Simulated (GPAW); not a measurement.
Consider TiSi2 (Cmcm).

```cif
data_structure
_symmetry_space_group_name_H-M 'P 1'
_symmetry_Int_Tables_number 1
_cell_length_a 6.9859
_cell_length_b 6.9859
_cell_length_c 3.5652
_cell_angle_alpha 90.000
_cell_angle_beta 90.000
_cell_angle_gamma 150.729
_cell_volume 85.07
loop_
_atom_site_label
_atom_site_type_symbol
_atom_site_fract_x
_atom_site_fract_y
_atom_site_fract_z
_atom_site_occupancy
Ti1 Ti 0.10312 0.89688 0.25000 1
Ti2 Ti 0.89688 0.10312 0.75000 1
Si3 Si 0.75031 0.24969 0.25000 1
Si4 Si 0.24969 0.75031 0.75000 1
Si5 Si 0.44175 0.55825 0.25000 1
Si6 Si 0.55825 0.44175 0.75000 1
```

Absorber: atom 1, with 4 Si at 2.58 Å, 4 Si at 2.66 Å and 2 Si at 2.81 Å (10-fold, site symmetry m2m). Method: GPAW, LDA, excited-electron core hole (neutral cell), 12-atom cell with 5.0 Å between holes, 7×7×5 k points, dipole transitions, Gaussian full width 0.94 eV up to 4 eV, rising linearly to 3.5 eV at 25 eV.

**Question.** Predict the near-edge structure at the Ti K edge.

Main maxima up to 30 eV above the zero (height): 4.3 eV (1.06), 9.0 eV (1.24), 15.5 eV (1.24) and 22.0 eV (1.76). A K edge sees empty p states, which here mix into the lowest empty bands, so that weight starts at the zero. The total-energy difference is 4969.88 eV. One term is added: -22.68 eV, since the hole is spin-paired here and a spin-polarised one costs that much less in the free atom (computed apart). The photon energy is then 4947.20 eV. The tabulated edge of the element is 4966 eV. The functional leaves an error in such absolute values: in the free atom LDA prices this hole 13.2 eV below PBE (computed apart), and PBE is itself good to a few eV.

The Ti K spectrum (energy from the lowest empty level; intensity scaled to a mean of 1 over the first 20 eV; polarised curves are means over the symmetry-equivalent atoms):

```tsv
E (eV)	isotropic	ε ∥ x	ε ∥ y	ε ∥ z
-2.0	0.00	0.00	0.00	0.00
-1.0	0.00	0.00	0.00	0.00
0.0	0.11	0.10	0.11	0.11
1.0	0.46	0.54	0.24	0.60
2.0	0.54	0.76	0.32	0.53
3.0	0.76	0.81	0.53	0.93
4.0	1.03	1.11	0.85	1.14
5.0	1.02	1.15	0.98	0.94
6.0	1.04	0.94	1.03	1.15
7.0	1.09	0.97	1.22	1.09
8.0	1.15	1.03	1.49	0.93
9.0	1.24	1.08	1.56	1.07
10.0	1.12	0.96	1.23	1.16
11.0	0.87	0.84	0.83	0.94
12.0	0.77	0.79	0.68	0.85
13.0	0.87	0.90	0.74	0.96
14.0	1.08	1.18	0.95	1.10
15.0	1.23	1.29	1.23	1.15
16.0	1.23	1.17	1.40	1.10
17.0	1.18	1.07	1.43	1.03
18.0	1.18	1.07	1.45	1.02
19.0	1.31	1.26	1.54	1.14
20.0	1.53	1.56	1.68	1.36
21.0	1.71	1.79	1.74	1.59
22.0	1.76	1.86	1.67	1.76
23.0	1.73	1.82	1.53	1.83
24.0	1.65	1.73	1.41	1.80
25.0	1.56	1.64	1.33	1.71
26.0	1.48	1.53	1.30	1.61
27.0	1.39	1.39	1.27	1.50
28.0	1.27	1.22	1.20	1.38
29.0	1.13	1.05	1.10	1.23
30.0	0.99	0.93	0.99	1.05
```

Quadrupole 1s→3d transitions, which feed the pre-edge, are not in the dipole spectrum. The holes are only 5.0 Å apart, so the shape is probably not converged with cell size; no larger cell was run here. Lifetime broadening is put in by hand, and intensities beyond about 20 eV depend on it and on the partial waves. The structure is a computed Materials Project entry and may be a hypothetical form.

What the underlying runs cost (GPAW, LDA, TiSi2, cutoff 430 eV), all on 4 MPI ranks of AMD EPYC 9R14 (Zen 4), shared host:

| run | atoms | k-mesh | spectrum's k-mesh | empty bands | core hole | wall time |
| --- | --- | --- | --- | --- | --- | --- |
| SCF | 6 | 7×7×7 | – | – | – | 29 s |
| core-level spectrum | 12 | 5×5×4 | 7×7×5 | 124 | XCH | 3 min |

[Banner, clock and machine lines of the logs are left out without a mark of their own.]

[Logs are printed without paths, hosts, clocks, repeated set-up lines and the standing remarks that a program may print on its own settings, such as how far it seeks lower states.]

[Hosts, paths, dates, database ids (printed as entryN), source tags and the programs' standing remarks are cut or masked in the printed files.]

[Lists of maxima count a maximum above −3 eV only where it reaches 4 % of the highest in the window and stands out from its surroundings by 2 % of it (1.5 % where it reaches 55 %); shoulders and weaker maxima are passed over, and of the rest the first, up to two pre-edge ones and the few strongest are named.]
